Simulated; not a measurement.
# The substitutional impurity Sb_Ca in CaO (Fm-3m) at charge +1, part 2 of 2

Aim: the structure, spin and electronic states of Sb_Ca in CaO (Fm-3m) with charge +1. The model is a cell of 54 host atoms with 1 Ca taken out and 1 Sb put in.

Plane-wave PAW DFT, r2SCAN; relaxation and single points of a defect supercell at fixed charge in a uniform background.

So far: The structure; Relaxation, r2SCAN.

## Step 3: Levels and charges at this geometry

Level of this step: plane-wave PAW DFT, r2SCAN; single point of a charged defect supercell on the structure relaxed with r2SCAN; PAW set soft_1.

The relaxed structure is kept and the sampling changed to a 2×2×2 shifted mesh. This run also reports how far each state near the gap is spread.

The sampling is now a 2×2×2 shifted mesh.

Contents of qp1.point/input.yaml:

```yaml
crystal:
  checkpoint: "../qp1.relax.run"
  host: checkpoint
total_charge: 1
basis:
  ecutwfc: 500
  xc_grid: 2
hamiltonian:
  xc: r2scan
  pseudopotentials: { kind: paw, paw: { folder: soft_1 } }
kpoints:
  mp_grid: { grid: [2, 2, 2], shift: [0.5, 0.5, 0.5] }
scf:
  occupations: { method: fermi_dirac, width: 0.01 }
  max_iter: 80
output:
  forces: true
  eigenvalues: true
  charged_corrections:
    epsilon: 3.85
    static_epsilon: 16.67
    defect_position: [0.666667, 0.666667, 0.333333]
  eigenstates: { localisation: true }
  populations: true
  band_densities: [{ bands: [v1, v1] }, { bands: [c1, c1] }]
  write_density: true
  write_potential: true
  volumetric_format: npy
checkpoint:
  read: "../qp1.relax.run"
  write: "../qp1.point.run"
  compress: false
  write_wavefunctions: false
  write_every: 100000
```

Command:

```console
> dft run input.yaml --threads 4 --pin off --max-ram 15073MiB --backend cpu --events-out ev --progress --plain --runs-dir out
```

Numbers of over 12 decimals in the logs are rounded to 6 here.

Output:

```text
[...]
crystal.checkpoint: the structure is that of <dir>, a `relax` run, at its step 10: its result, under r2scan at a charge of 1 e; 54 atoms read, 0 with a starting moment; crystal.structure_sha256 for this input is
[...]
Crystal: 54 atoms, lattice volume = 744.345 Å³
Basis set: ecut = 500 eV, 18883 PW (Γ), exchange–correlation on 150×150×150 points (8 copies of the dense FFT grid, shifted against one another)
Bands: 272, of which v1, the nominal top of the filled ones, is band 218 counted from 1 (217 counted from 0)
Symmetry: 1 space group operations
[...]
k-points: 4 of 8 (time reversal used)
[...]
Stability of the state it starts from, as read at its close in the unpolarized treatment: not read negative (Ritz values of 1 − χ₀K, real part plus size of imaginary part, from 1.1 to 1.6, by its mixing steps under no symmetry)
[...]
SCF iter   6: F=-69322.674330 eV  HF=-69322.674330 eV  |F-HF|=7.13e-9  |Δ(HF+E_count)|=   1.43e-7  Δρ=2.46e-6  dr2=3.50e-8  dr2_τ=4.79e-9  ethr=2.29e-11  ⟨swp⟩=20.2  Hψ=9989  notcnv=0
SCF 1 converged in 6 iterations: F = -69322.674330 eV  dr2 = 3.50e-8
[...]
SCF converged after 6 iterations
Free energy (F): -69322.674330 eV
[...]
Internal energy: -69322.674330 eV  (E = F + TS)
E sigma→0 (E₀):  -69322.674330 eV
Fermi energy:    10.471443 eV
[...]
--- Forces (eV/Å), atoms counted from 1 ---
  atom   1  Ca    -0.00153793    -0.00144341    -0.01951919
  atom   2  O     -0.00580368    -0.00620142    -0.00046268
  [... 25 atoms left out ...]
  atom  28  O     -0.01339991    -0.01493855    -0.03808716
  [... 3 atoms left out ...]
  atom  32  O     -0.01360892    -0.03708382    -0.01571488
  atom  33  Ca     0.00002849     0.00083215     0.00024414
  atom  34  O      0.04802872     0.01706631     0.01627076
  [... 9 atoms left out ...]
  atom  44  O     -0.03650263    -0.01391205    -0.01471285
  atom  45  Ca     0.00151768    -0.00002546     0.00079027
  atom  46  O      0.01715943     0.04808198     0.01618741
  [... 2 atoms left out ...]
  atom  49  Ca     0.00140932     0.00133354    -0.00070697
  atom  50  O      0.01694308     0.01686281     0.04716197
  atom  51  Sb    -0.00052351    -0.00103414    -0.00129354
  [... 3 atoms left out ...]
  max |Σ_I F_I| component: 2.49e-2 eV/Å
--- Charged-cell corrections in eV (Makov–Payne, q = +1.000 e, ε = 3.850 of the electrons, 16.670 with the ions) ---
[...]
E_corr1          = +0.595995  (monopole, q²α_M/2εL)
  F Makov-Payne    = n/a  (the rows are of the electrons' constant alone; dft place-levels tells what screens the charge)
[...]
--- Band table (eV) ---
[...]
[... further k-points left out ...]
--- Löwdin populations: 54 sites ---
  site symbol       q [e]
     0     Ca      8.3302
     1      O      7.3645
  [... 25 atoms left out ...]
    27      O      7.2739
  [... 3 atoms left out ...]
    31      O      7.2741
    32     Ca      8.3354
    33      O      7.1766
  [... 9 atoms left out ...]
    43      O      7.2739
    44     Ca      8.3354
    45      O      7.1765
  [... 2 atoms left out ...]
    48     Ca      8.3354
    49      O      7.1766
    50     Sb     13.7478
  [... 3 atoms left out ...]
  spilling = 0.017400 (of n_electrons = 436.000000)
--- Band densities, each state counted as filled ---
  window                                       electrons  max residual (eV)  cut levels
  bands: [v1, v1]                               2.000000             3.1e-9           0
  bands: [c1, c1]                               2.000000             3.3e-5           0
```

The job ended after 1.8 min (4 threads of Arm Neoverse V1, shared host; peak memory 4.8 GiB).

The column dr2 measures how far the density is from self-consistency, as an energy; F and HF (Harris–Foulkes) agree once it is small.

Under r2SCAN at a 2×2×2 shifted mesh the largest force component on this structure is 0.05 eV/Å.

States next to the filling edge at the first k-point, on the run's own zero (eigenstates.tsv). The participation number counts the atoms that a state is spread over, of 54; bands count from 0.

| spin | band | energy (eV) | occupation | participation | largest share on | share |
| --- | --- | --- | --- | --- | --- | --- |
| both | 212 | 7.240 | 2.00 | 20.8 | O52 | 0.10 |
| both | 213 | 7.245 | 2.00 | 19.8 | O20 | 0.07 |
| both | 214 | 7.357 | 2.00 | 23.3 | O26 | 0.08 |
| both | 215 | 7.506 | 2.00 | 24.8 | O26 | 0.07 |
| both | 216 | 7.506 | 2.00 | 24.8 | O26 | 0.07 |
| both | 217 | 8.770 | 2.00 | 8.0 | Sb51 | 0.22 |
| both | 218 | 12.345 | 0.00 | 46.4 | Ca25 | 0.03 |
| both | 219 | 12.364 | 0.00 | 45.3 | Ca1 | 0.03 |
| both | 220 | 12.364 | 0.00 | 45.3 | Ca23 | 0.03 |
| both | 221 | 12.735 | 0.00 | 29.7 | Sb51 | 0.12 |
| both | 222 | 12.772 | 0.00 | 20.7 | Sb51 | 0.16 |

Under r2SCAN at the first k-point of a 2×2×2 shifted mesh, the highest filled state is spread over 8 of 54 atoms, and the lowest empty one, 3.58 eV above it, is spread over 46 of 54 atoms.

Valence electrons by atom (Löwdin), nearest atoms first, with the excess over far atoms of the same element, which can also hold differences between inequivalent host sites (the log counts sites from 0):

| atom | distance from the centre (Å) | electrons | excess |
| --- | --- | --- | --- |
| Sb51 | 0.13 | 13.748 | - |
| O50 | 2.25 | 7.177 | -0.188 |
| O46 | 2.26 | 7.176 | -0.188 |
| O34 | 2.26 | 7.177 | -0.188 |
| O44 | 2.49 | 7.274 | -0.090 |
| O32 | 2.49 | 7.274 | -0.090 |
| O28 | 2.50 | 7.274 | -0.090 |
| Ca49 | 3.37 | 8.335 | 0.002 |

Smooth density of the highest filled band in the ac plane at fractional y = 0.667, through the centre, with atoms of Ca and Sb within 0.45 Å of it.

Values in units of 1e-2 Å⁻³, 13 rows by 16 columns, each cell a mean:
```
 0.1  0.1  0.0  0.0  0.0  0.0  0.0  0.0  0.0  0.0  0.1  0.1  0.0  0.0  0.0  0.0
 0.0  0.0  0.0  0.0  0.0  0.0  0.0  0.0  0.0  0.0  0.0  0.0  0.0  0.0  0.0  0.0
 0.0  0.0  0.0  0.0  0.0  0.0  0.0  0.0  0.0  0.0  0.0  0.0  0.0  0.0  0.0  0.0
 0.0  0.0  0.0  0.0  0.1  0.0  0.0  0.0  0.0  0.0  0.0  0.0  0.0  0.0  0.0  0.0
 0.0  0.0  0.0  0.0  0.0  0.0  0.0  0.0  0.0  0.0  0.1  0.1  0.0  0.0  0.0  0.0
 0.0  0.0  0.0  0.0  0.0  0.0  0.1  0.0  0.0  0.0  0.0  0.0  0.0  0.0  0.0  0.0
 0.0  0.0  0.0  0.0  0.0  0.0  0.0  0.0  0.5  1.1  0.6  0.1  0.0  0.0  0.0  0.0
 0.0  0.0  0.0  0.0  0.0  0.0  0.0  0.1  2.4  7.8  3.5  2.4  0.2  0.0  0.0  0.0
 0.1  0.0  0.0  0.0  0.1  0.1  0.1  0.0  1.5  9.6 -4.0 -2.6  2.9  0.1  0.1  0.1
 0.0  0.0  0.0  0.0  0.0  0.0  0.0  0.0  0.1  2.4  8.8  8.3  5.4  0.5  0.0  0.0
 0.0  0.0  0.0  0.0  0.0  0.0  0.0  0.0  0.0  0.0  0.7  2.1  1.5  0.2  0.0  0.0
 0.0  0.0  0.0  0.0  0.0  0.0  0.0  0.0  0.0  0.0  0.0  0.0  0.0  0.0  0.1  0.0
 0.0  0.0  0.0  0.0  0.0  0.0  0.0  0.0  0.0  0.0  0.0  0.0  0.0  0.0  0.0  0.1
```
Columns run along a (10.2 Å), rows up along c (10.2 Å). Atoms in or near the plane, at fractional coordinates: Ca at (0.00, 0.00), Ca at (0.01, 0.33), Ca at (0.00, 0.67), Ca at (0.33, 0.00), Ca at (0.33, 0.33), Ca at (0.33, 0.67), Ca at (0.67, 0.00), Sb at (0.67, 0.34), Ca at (0.67, 0.67).

Smooth density of the lowest empty band in the ac plane at fractional y = 0.667, through the centre, with atoms of Ca and Sb within 0.45 Å of it.

Ten steps, logarithmic in the rise over the least value, from '_' (0.04 × 1e-2 Å⁻³) to '@' (1.04 × 1e-2 Å⁻³), each cell a mean:
```
@@@@@@%%##**##%%@@@@@@@@%%##****##%%@@@@@@@@%%******##%%@@
@@@@%%%%########%%@@@@@@%%####****##%%@@@@@@%%****++****%%
##%%%%##****################****########%%%%##************
**######******####**************##############************
########******######************################****######
%%############%%%%%%##**********##%%@@%%############%%%%%%
@@@@%%######%%@@@@@@@@##********##@@@@@@@@%%########%%@@@@
@@@@%%##**####@@@@@@@@@@%%******##@@@@@@@@@@####**##%%@@@@
@@@@@@##******##%%@@@@@@%%##****##%%@@@@@@@@%%##****##@@@@
@@@@@@##********##%%@@@@%%##********##%%@@@@%%********##%%
##%%####**********####%%##**************######**********##
**######**************##**++++++++++************++********
****######******************++====++********************##
%%############%%%%%%####****++==--::==************####%%%%
@@%%########%%@@@@@@@@%%##****++==..==++**********##%%@@@@
@@@@%%########@@@@@@@@@@%%##****++==++##**++********%%@@@@
@@@@@@%%##**####@@@@@@@@@@%%##******++**++==++********%%@@
@@@@%%%%##########%%@@@@@@%%######****++--__--++++****##%%
##############****##################****++==--==++++****##
******************************########****++++==++++******
**************######************##%%####******++++++**####
##**********##%%%%%%%%##********##%%@@%%##**********##%%%%
@@%%##******##@@@@@@@@%%##******##@@@@@@@@%%##****##%%@@@@
@@@@%%##****##%%@@@@@@@@%%##****##@@@@@@@@@@##****##%%@@@@
```
Columns run along a (10.2 Å), rows up along c (10.2 Å). Atoms in or near the plane, at fractional coordinates: Ca at (0.00, 0.00), Ca at (0.01, 0.33), Ca at (0.00, 0.67), Ca at (0.33, 0.00), Ca at (0.33, 0.33), Ca at (0.33, 0.67), Ca at (0.67, 0.00), Sb at (0.67, 0.34), Ca at (0.67, 0.67).

Valence density in the ac plane at fractional y = 0.667, through the centre, with atoms of Ca and Sb within 0.45 Å of it. It is the smooth field of the valence electrons, not physical close to the nuclei.

Ten steps, logarithmic in the rise over the least value, from '_' (0 e/Å³) to '@' (13 e/Å³), each cell a mean:
```
%%##**::______::++##%%##==..______--**####**--..____..==##
****++::________::==****==..________::++**++--..______..==
::::::..____________::::::____________..::::..____________
__________________________________________________________
______________....________________....________________..__
--..________..--====::__________::==++==::________..--====
**==..______::++####**--________--**####**--______..==**##
%%##==..____..++##%%%%**--______::++##%%##++::______--**%%
%%##++::______::++##%%##==..______--**####**==..____..==##
++**++::________::==**++==..________::==++++--..______..--
..::::..__________..::::..____________....::..____________
________________________________....______________________
______________....____________....::::....____________....
--..________..--====::________..::==++++--....______::====
##++::______::++####**==______..--**%%%%##==....__..--**##
%%##++..____..==##%%%%**--______::++%%@@@@##--..____--**%%
%%##**--______::++##%%##++..____..--**%%@@##==::..__..==**
++**++--________::==****==..______..::==**++==::..____..--
..::::..____________::::::____________..::::::....________
__________________________________________....____________
______________....________________....________________..__
::..________..--====::__________::====--..__________::====
**==..______::++####**--________--**####++::______..==**##
%%##==..____..==##%%%%**--______::++##%%##++::______--**%%
```
Columns run along a (10.2 Å), rows up along c (10.2 Å). Atoms in or near the plane, at fractional coordinates: Ca at (0.00, 0.00), Ca at (0.01, 0.33), Ca at (0.00, 0.67), Ca at (0.33, 0.00), Ca at (0.33, 0.33), Ca at (0.33, 0.67), Ca at (0.67, 0.00), Sb at (0.67, 0.34), Ca at (0.67, 0.67).

From the caveats of place-levels on the r2SCAN run of this state at a 2×2×2 shifted mesh, each cut to its opening words:

- charge +1: it parts from the run at its places by a charge that spreads by about 3.4 Å along one vector (1.4 Å or more is wide), by its potential at epsilon 3.85, taken [...]
- charge +1: its alignment with the host at atomic sites is doubtful: the cell is too small to show whether the defect's potential has decayed: take a larger one

## Step 4: Results

| Item | Value |
| --- | --- |
| charge | +1 |
| total moment | none, the run has no spin polarisation |
| energy gained in the first finished relaxation of this state as set up | 0.88 eV, from the randomly displaced start |
| largest displacement from the ideal sites | 0.15 Å |
| neighbours of Sb51 | O 2.18, O 2.18, O 2.18, O 2.57, O 2.57, O 2.57 Å |
| move of Sb51 off its site | 0.14 Å |
| highest filled state at the first k-point | spread over 8 of 54 atoms |
| lowest empty state at the first k-point | 3.58 eV above it, spread over 46 of 54 atoms |

In words: At charge +1 the cell relaxes by 0.88 eV from its start (a figure that depends in part on that start) in its first finished relaxation; after the last one (r2SCAN) atoms stand up to 0.15 Å from the ideal sites; at the first k-point the highest filled state is spread over 8 of 54 atoms and the lowest empty one lies 3.58 eV above it. place-levels (r2SCAN) holds charge +1 at 0 μB, and puts (+2/+1) at 1.27 eV and (+1/0) at 3.80 eV (no change of the lowest state) above the valence top, with a gap of 4.20 eV. The energy fell by 0.881 eV from the randomly displaced start; against the sites as typed, O46 ends farthest off, by 0.15 Å, once the mean shift is taken out. Against a neutral run at the same places, place-levels reads the difference in charge as wide (3.40 Å where it is widest against the cell, wide from 1.44 Å); the carrier so read can be that of either run. Keep in mind: r2SCAN makes the gap too small and tends to spread out bound carriers; spin–orbit coupling, which can matter with heavy atoms, is left out.

[Logs are printed without paths, hosts, clocks, repeated set-up lines and the standing remarks that a program may print on its own settings, such as how far it seeks lower states.]

[Hosts, paths, dates, database ids (printed as entryN), source tags and the programs' standing remarks are cut or masked in the printed files.]

[A defect's name tells the site on which it was built; relaxed atoms can leave that site.]

[For some hosts the program warned that the k-mesh of the response run may be too coarse for force constants and the static dielectric constant; such warnings are not shown here.]
